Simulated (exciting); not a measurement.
# Core excitons at the Ag L₃ edge of AgI, part 2 of 3

Wanted: the near-edge spectrum and the bound core excitons at the Ag L₃ edge of AgI.

exciting sodium; X-ray absorption, core-level Bethe-Salpeter equation, exchange and statically screened direct term, Tamm-Dancoff, all-electron LAPW+lo LDA.

So far. Step 3 (A richer basis for the empty states): Against the first ground state the total energy moves by -5 meV an atom and the gap by -0.01 eV.

**4. Screening, kernels and BSE for Ag atom 2**

The absorber has 6 I at 3.03 Å (octahedral, site symmetry m-3m).

input.xml reads:

```
<input>
  <title>AgI</title>
  <structure speciespath="." autormt="false" epslat="1.0e-5">
    <crystal>
      <basevect>0.0000000000 5.7324841980 5.7324841980</basevect>
      <basevect>5.7324841980 0.0000000000 5.7324841980</basevect>
      <basevect>5.7324841980 5.7324841980 0.0000000000</basevect>
    </crystal>
    <species speciesfile="I.xml" rmt="2.300">
      <atom coord="0.5000000000 0.5000000000 0.5000000000"/>
    </species>
    <species speciesfile="Ag.xml" rmt="2.300">
      <atom coord="0.0000000000 0.0000000000 0.0000000000"/>
    </species>
  </structure>
  <groundstate do="skip" xctype="LDA_PW" ngridk="4 4 4" rgkmax="7" gmaxvr="14" nempty="8" swidth="0.001" maxscl="100" epsengy="1e-5"/>
  <xs xstype="BSE" ngridk="4 4 4" ngridq="4 4 4" vkloff="0.097 0.273 0.493" rgkmax="7" nempty="25" gqmax="3" lmaxapwwf="5" lmaxemat="3" broad="0.04410" tevout="true">
    <energywindow intv="120.197 121.814" points="439"/>
    <screening screentype="full" nempty="45"/>
    <BSE xas="true" xasspecies="2" xasatom="1" xasedge="L3" bsetype="singlet" nstlxas="1 21"/>
    <qpointset>
      <qpoint>0 0 0</qpoint>
    </qpointset>
    <plan>
      <doonly task="xsgeneigvec"/>
      <doonly task="writepmatxs"/>
      <doonly task="scrgeneigvec"/>
      <doonly task="scrwritepmat"/>
      <doonly task="screen"/>
      <doonly task="scrcoulint"/>
    </plan>
  </xs>
</input>
```

input.xml for the exchange start (cutoff and plan only) reads:

```
  gqmax="2"
  <plan>
    <doonly task="exccoulint"/>
  </plan>
```

input.xml for the last start (plan only) reads:

```
  <plan>
    <doonly task="bse"/>
  </plan>
```

Started as:

```sh
$ OMP_NUM_THREADS=1 mpirun -n 2 exciting
$ OMP_NUM_THREADS=1 mpirun -n 2 exciting
$ OMP_NUM_THREADS=2 exciting
```

Numbers of over 12 decimals in the logs are rounded to 6 here.

What it wrote:

```text
| EXCITING SODIUM started for task xsgeneigvec ( 301)                          =
One-shot GS runs for BSE calculations
One-shot GS runs for k+qmt/2 grids
Info(xsgeneigvec): Generating eigenvectors for Q-point      1
Info(xsgeneigvec): Generation of eigenvectors finished
| EXCITING SODIUM started for task writepmatxs ( 320)                          =
Info(writepmatxs): Momentum matrix elements finished
| EXCITING SODIUM started for task scrgeneigvec ( 401)                         =
One-shot GS runs for BSE calculations
One-shot GS runs for k+qmt/2 grids
Info(xsgeneigvec): Generating eigenvectors for Q-point      1
Using screening GS parameters.
Info(xsgeneigvec): Generation of eigenvectors finished
| EXCITING SODIUM started for task scrwritepmat ( 420)                         =
Info(writepmatxs): Momentum matrix elements finished
Info(scrwritepmat): Momentum matrix elements for screening finished
| EXCITING SODIUM started for task screen ( 430)                               =
Info(screenlauncher): Calculating screening for unshifted q-grid.
Info(screenlauncher): Number of q points:       8
Info(screenlauncher): lowest (partially)  unoccupied state:     19
Info(screenlauncher): highest (partially) occupied state  :     18
Info(screenlauncher): number of occupied states considered:   18
Info(screenlauncher): number of unoccupied states considered:   46
Info(screenlauncher): Starting loop over q-points
Info(screenlauncher): Screening for unshifted q-grid finished
Info(screenlauncher): Screening finished
| EXCITING SODIUM started for task scrcoulint ( 440)                           =
Info(scrcoulintlauncher): Setting up screened Coulomb interaction matrix W.
Info(scrcoulintlauncher): Using momentum transfer vectors from list :   1 to  1
Info(scrcoulintlauncher): Calculating screened Coulomb interaction matrix W
Info(scrcoulintlauncher): Momentum transfer list index: iqmt=  1
Info(scrcoulintlauncher): Momentum transfer: vqmtl=   0.000   0.000   0.000
Info(scrcoulintlauncher): Calculating RR block of W
Info(scrcoulint): Inspecting occupations...
Info(setranges_modxs): Number of non-reduced k-points:       64
Info(setranges_modxs): Number of states considered:       44
Info(setranges_modxs): Number of (partially) occupied states:       28
Info(setranges_modxs): Highest (partially) occupied states:       18
Info(setranges_modxs): Number of (partially) unoccupied states:       26
Info(setranges_modxs): Lowest (partially) unoccupied states:       19
Info(scrcoulint): Selecting transitions...
Info(select_transitions): Inspecting transitions in the  band interval:
  lowest occupied state:   7
  highest occupied state:  10
  lowest unoccupied state:  19
  highest unoccupied state:  39
  Opening gap with a scissor of:      0.000/H      0.000/eV
Info(select_transitions): Number of participating transitions:    5376
Info(scrcoulint): Size of file SCCLI will be about     0.218697 GB
Info(scrcoulint): Using q-grid
Info(scrcoulint): Number of reduced q-points:      8
Info(scrcoulint): Number of non-reduced q-points:     64
Info(scrcoulint): Calculating W(G1,G2,qr) fourier coefficients
Info(scrcoulint): Calculating W matrix elements
Info(scrcoulintlauncher): Screened coulomb interaction finished for iqmt=   1
| EXCITING SODIUM started for task exccoulint ( 441)                           =
Info(exccoulintlauncher): Setting up exchange interaction matrix V.
Info(exccoulintlauncher): Using momentum transfer vectors from list :   1 to  1
Info(exccoulintlauncher):Calculating exchange interaction matrix V
Info(exccoulintlauncher): Momentum transfer list index: iqmt=  1
Info(exccoulintlauncher): Momentum transfer: vqmtl=   0.000   0.000   0.000
Info(exccoulintlauncher): Calculating RR block of V
Info(exccoulint): Inspecting occupations...
Info(setranges_modxs): Number of non-reduced k-points:       64
Info(setranges_modxs): Number of states considered:       44
Info(setranges_modxs): Number of (partially) occupied states:       28
Info(setranges_modxs): Highest (partially) occupied states:       18
Info(setranges_modxs): Number of (partially) unoccupied states:       26
Info(setranges_modxs): Lowest (partially) unoccupied states:       19
Info(exccoulint): Selecting transitions...
Info(select_transitions): Inspecting transitions in the  band interval:
  lowest occupied state:   7
  highest occupied state:  10
  lowest unoccupied state:  19
  highest unoccupied state:  39
  Opening gap with a scissor of:      0.000/H      0.000/eV
Info(select_transitions): Number of participating transitions:    5376
Info(exccoulint): Size of file EXCLI will be about     0.218697 GB
Info(exccoulint): Generating plane wave matrix elements for momentum transfer iqmt=   1
  Timing (in seconds)	   :     588.439
Info(exccoulint): Generating V matrix elements
Info(exccoulint): Zeroing Coulomb potential at G+qmt index:  1
Info(exccoulintlauncher): Exchange interaction finished for iqmt=   1
| EXCITING SODIUM started for task bse ( 445)                                  =
Info(bselauncher): Init time:    1.207650
Info(bselauncher): Setting up and diagonalizing BSE Hamiltonian.
Info(bselauncher): Using momentum transfer vectors from list :   1 to  1
Info(bselauncher): Distributing qmt-points over   1 processes.
Info(bselauncher): BSE type: singlet
Info(bselauncher): Momentum transfer list index: iqmt=  1
Info(bselauncher): Momentum transfer: vqmtl=   0.000   0.000   0.000
Info(bse): Inspecting occupations...
Info(setranges_modxs): Number of non-reduced k-points:       64
Info(setranges_modxs): Number of states considered:       44
Info(setranges_modxs): Number of (partially) occupied states:       28
Info(setranges_modxs): Highest (partially) occupied states:       18
Info(setranges_modxs): Number of (partially) unoccupied states:       26
Info(setranges_modxs): Lowest (partially) unoccupied states:       19
Info(select_transitions): Inspecting transitions in the  band interval:
  lowest occupied state:   7
  highest occupied state:  10
  lowest unoccupied state:  19
  highest unoccupied state:  39
  Opening gap with a scissor of:      0.000/H      0.000/eV
Info(select_transitions): Number of participating transitions:    5376
Info(bse): Selecting transitions...
Info(bse):bsegap (eV):  3283.137866
Info(bse): Assembling BSE matrix
  RR/RA blocks of global BSE-Hamiltonian:
  Size of the Hamiltonian:    5376
  Number of k-points:      64
  Distributing matrix to   1 processes
  Local matrix shape   5376 x  5376
Info(bse): max local RAM needed for BSE matrices ~     0.430664 GB
Info(setup_bse_block): Setting up RR part of hamiltonian
Info(setup_bse_block): Singlet spin state
Info(bse): Diagonalizing RR Hamiltonian (TDA)
Info(bse): Invoking Lapack routine ZHEEVR
      5376 eigen solutions found in the interval:
         i1=       1 i2=    5376
Info(bse): Writing excition energies and oscillator strengths to text file.
Info(makespectrum_dist): Making spectrum using formula for coupling with time reversed AR basis.
Info(makespectrum_dist): Using formalism for vanishing momentum transfer.
Info(writederived): Writing quantities derived from the macroscopic dielectric function.
Info(bselauncher): Spectrum finished for iqmt=  1
Info(bselauncher): All done for BSE type singlet
```

Wall time 19 min (2 MPI ranks of Arm Neoverse V1, shared host).

Wall time by task: xsgeneigvec 5.8 s, writepmatxs 11 s, scrgeneigvec 3.5 s, scrwritepmat 2.3 s, screen 94 s, scrcoulint 5 min, exccoulint 9.9 min, bse 2 min.

The Ag L₃ spectrum of Ag atom 2 (energy from the Kohn–Sham onset, core level to the lowest empty state found on the meshes used, 3282.74 eV; the ground-state mesh sets it, and the shifted mesh has its lowest transition 0.40 eV above it; Im ε scaled to the maximum of the singlet run; cut below the end of the band set):

```tsv
E (eV)	Im ε
-7.5	0.03
-7.0	0.03
-6.5	0.03
-6.0	0.03
-5.5	0.04
-5.0	0.04
-4.5	0.05
-4.0	0.05
-3.5	0.06
-3.0	0.06
-2.5	0.07
-2.0	0.09
-1.5	0.10
-1.0	0.13
-0.5	0.17
0.0	0.21
0.5	0.26
1.0	0.32
1.5	0.37
2.0	0.43
2.5	0.48
3.0	0.51
3.5	0.56
4.0	0.67
4.5	0.81
5.0	0.91
5.5	0.91
6.0	0.85
6.5	0.80
7.0	0.77
7.5	0.78
8.0	0.82
8.5	0.87
9.0	0.90
9.5	0.91
10.0	0.92
10.5	0.93
11.0	0.96
11.5	0.99
12.0	1.00
12.5	0.99
13.0	0.96
13.5	0.94
14.0	0.92
14.5	0.91
15.0	0.92
15.5	0.92
16.0	0.91
16.5	0.87
17.0	0.84
17.5	0.81
18.0	0.78
18.5	0.78
19.0	0.79
19.5	0.82
20.0	0.85
```

Maxima (height): 5.2 eV (0.92), 11.9 eV (1.00) and 15.4 eV (0.92).

The Hamiltonian has 5376 rows. The lowest groups of eigenvalues and the brightest ones, on the scale above (the program counts from the shifted mesh's onset, 0.40 eV higher). Core spinors bring spin-forbidden partners, so dark means forbidden by spin or by symmetry, and the shifted mesh splits states that symmetry would keep together:

```tsv
energy (eV)	states within 10 meV	relative strength
0.044	4	0.29
0.239	4	0.12
0.317	4	0.011
0.639	4	0.26
0.786	4	0.073
0.854	4	0.020
4.847	4	0.52
4.858	8	1.00
4.878	4	0.56
4.902	8	0.70
4.918	8	0.58
10.864	8	0.53
11.634	8	0.83
```

**5. Independent particles**

Edit input.xml of step 4 so:

```diff
@@ -19,3 +19,3 @@
     <screening screentype="full" nempty="45"/>
-    <BSE xas="true" xasspecies="2" xasatom="1" xasedge="L3" bsetype="singlet" nstlxas="1 21"/>
+    <BSE xas="true" xasspecies="2" xasatom="1" xasedge="L3" bsetype="IP" nstlxas="1 21"/>
     <qpointset>
@@ -24,8 +24,3 @@
     <plan>
-      <doonly task="xsgeneigvec"/>
-      <doonly task="writepmatxs"/>
-      <doonly task="scrgeneigvec"/>
-      <doonly task="scrwritepmat"/>
-      <doonly task="screen"/>
-      <doonly task="scrcoulint"/>
+      <doonly task="bse"/>
     </plan>
```

Started as:

```sh
$ OMP_NUM_THREADS=2 exciting
```

What it wrote:

```text
| EXCITING SODIUM started for task bse ( 445)                                  =
Info(bselauncher): Init time:    1.203978
Info(bselauncher): Setting up and diagonalizing BSE Hamiltonian.
Info(bselauncher): Using momentum transfer vectors from list :   1 to  1
Info(bselauncher): Distributing qmt-points over   1 processes.
Info(bselauncher): BSE type: IP
Info(bselauncher): Momentum transfer list index: iqmt=  1
Info(bselauncher): Momentum transfer: vqmtl=   0.000   0.000   0.000
Info(bse): Inspecting occupations...
Info(setranges_modxs): Number of non-reduced k-points:       64
[...]
highest unoccupied state:  39
  Opening gap with a scissor of:      0.000/H      0.000/eV
Info(select_transitions): Number of participating transitions:    5376
Info(bse): Selecting transitions...
Info(bse):bsegap (eV):  3283.137866
Info(bse): IP requested, nothing much to do
Info(bse): Writing excition energies and oscillator strengths to text file.
Info(makespectrum_dist): Making spectrum using formula for coupling with time reversed AR basis.
Info(makespectrum_dist): Using formalism for vanishing momentum transfer.
Info(writederived): Writing quantities derived from the macroscopic dielectric function.
Info(bselauncher): Spectrum finished for iqmt=  1
Info(bselauncher): All done for BSE type IP
```

Wall time 3 s (2 threads).

Maxima (height): 6.1 eV (0.69) and 16.4 eV (0.96); the curve is highest at the end of the window. The spectrum differs from the singlet run by 18 % r.m.s. The highest maximum lies at 16.4 eV (0.96), against 11.9 eV (1.00).

**6. Exchange alone**

Edit input.xml of step 5 so:

```diff
@@ -19,3 +19,3 @@
     <screening screentype="full" nempty="45"/>
-    <BSE xas="true" xasspecies="2" xasatom="1" xasedge="L3" bsetype="IP" nstlxas="1 21"/>
+    <BSE xas="true" xasspecies="2" xasatom="1" xasedge="L3" bsetype="RPA" nstlxas="1 21"/>
     <qpointset>
```

Started as:

```sh
$ OMP_NUM_THREADS=2 exciting
```

What it wrote:

```text
| EXCITING SODIUM started for task bse ( 445)                                  =
Info(bselauncher): Init time:    1.206473
Info(bselauncher): Setting up and diagonalizing BSE Hamiltonian.
Info(bselauncher): Using momentum transfer vectors from list :   1 to  1
Info(bselauncher): Distributing qmt-points over   1 processes.
Info(bselauncher): BSE type: RPA
Info(bselauncher): Momentum transfer list index: iqmt=  1
Info(bselauncher): Momentum transfer: vqmtl=   0.000   0.000   0.000
Info(bse): Inspecting occupations...
Info(setranges_modxs): Number of non-reduced k-points:       64
[...]
Info(setup_bse_block): Setting up RR part of hamiltonian
Info(setup_bse_block): Using RPA approximation
Info(bse): Diagonalizing RR Hamiltonian (TDA)
Info(bse): Invoking Lapack routine ZHEEVR
      5376 eigen solutions found in the interval:
         i1=       1 i2=    5376
Info(bse): Writing excition energies and oscillator strengths to text file.
Info(makespectrum_dist): Making spectrum using formula for coupling with time reversed AR basis.
Info(makespectrum_dist): Using formalism for vanishing momentum transfer.
Info(writederived): Writing quantities derived from the macroscopic dielectric function.
Info(bselauncher): Spectrum finished for iqmt=  1
Info(bselauncher): All done for BSE type RPA
```

It took 2 min on 2 threads.

Maxima (height): 6.1 eV (0.69) and 16.4 eV (0.96); the curve is highest at the end of the window. The spectrum is that of the independent-particle run within 1 %.

**7. Direct term alone**

Edit input.xml of step 6 so:

```diff
@@ -19,3 +19,3 @@
     <screening screentype="full" nempty="45"/>
-    <BSE xas="true" xasspecies="2" xasatom="1" xasedge="L3" bsetype="RPA" nstlxas="1 21"/>
+    <BSE xas="true" xasspecies="2" xasatom="1" xasedge="L3" bsetype="triplet" nstlxas="1 21"/>
     <qpointset>
```

Started as:

```sh
$ OMP_NUM_THREADS=2 exciting
```

What it wrote:

```text
| EXCITING SODIUM started for task bse ( 445)                                  =
Info(bselauncher): Init time:    1.203439
Info(bselauncher): Setting up and diagonalizing BSE Hamiltonian.
Info(bselauncher): Using momentum transfer vectors from list :   1 to  1
Info(bselauncher): Distributing qmt-points over   1 processes.
Info(bselauncher): BSE type: triplet
Info(bselauncher): Momentum transfer list index: iqmt=  1
Info(bselauncher): Momentum transfer: vqmtl=   0.000   0.000   0.000
Info(bse): Inspecting occupations...
[...]
Info(setup_bse_block): Setting up RR part of hamiltonian
Info(setup_bse_block): Triplet spin state
Info(bse): Diagonalizing RR Hamiltonian (TDA)
Info(bse): Invoking Lapack routine ZHEEVR
      5376 eigen solutions found in the interval:
         i1=       1 i2=    5376
Info(bse): Writing excition energies and oscillator strengths to text file.
Info(makespectrum_dist): Making spectrum using formula for coupling with time reversed AR basis.
Info(makespectrum_dist): Using formalism for vanishing momentum transfer.
Info(writederived): Writing quantities derived from the macroscopic dielectric function.
Info(bselauncher): Spectrum finished for iqmt=  1
Info(bselauncher): All done for BSE type triplet
```

Elapsed: 2 min, on 2 threads.

Maxima (height): 5.2 eV (0.92), 11.9 eV (1.00) and 15.4 eV (0.92). The spectrum is that of the singlet run within 1 %.

(Continued in part 3 of 3.)

[Banner, clock and machine lines of the logs are left out without a mark of their own.]

[Logs are printed without paths, hosts, clocks, repeated set-up lines and the standing remarks that a program may print on its own settings, such as how far it seeks lower states.]

[Hosts, paths, dates, database ids (printed as entryN), source tags and the programs' standing remarks are cut or masked in the printed files.]
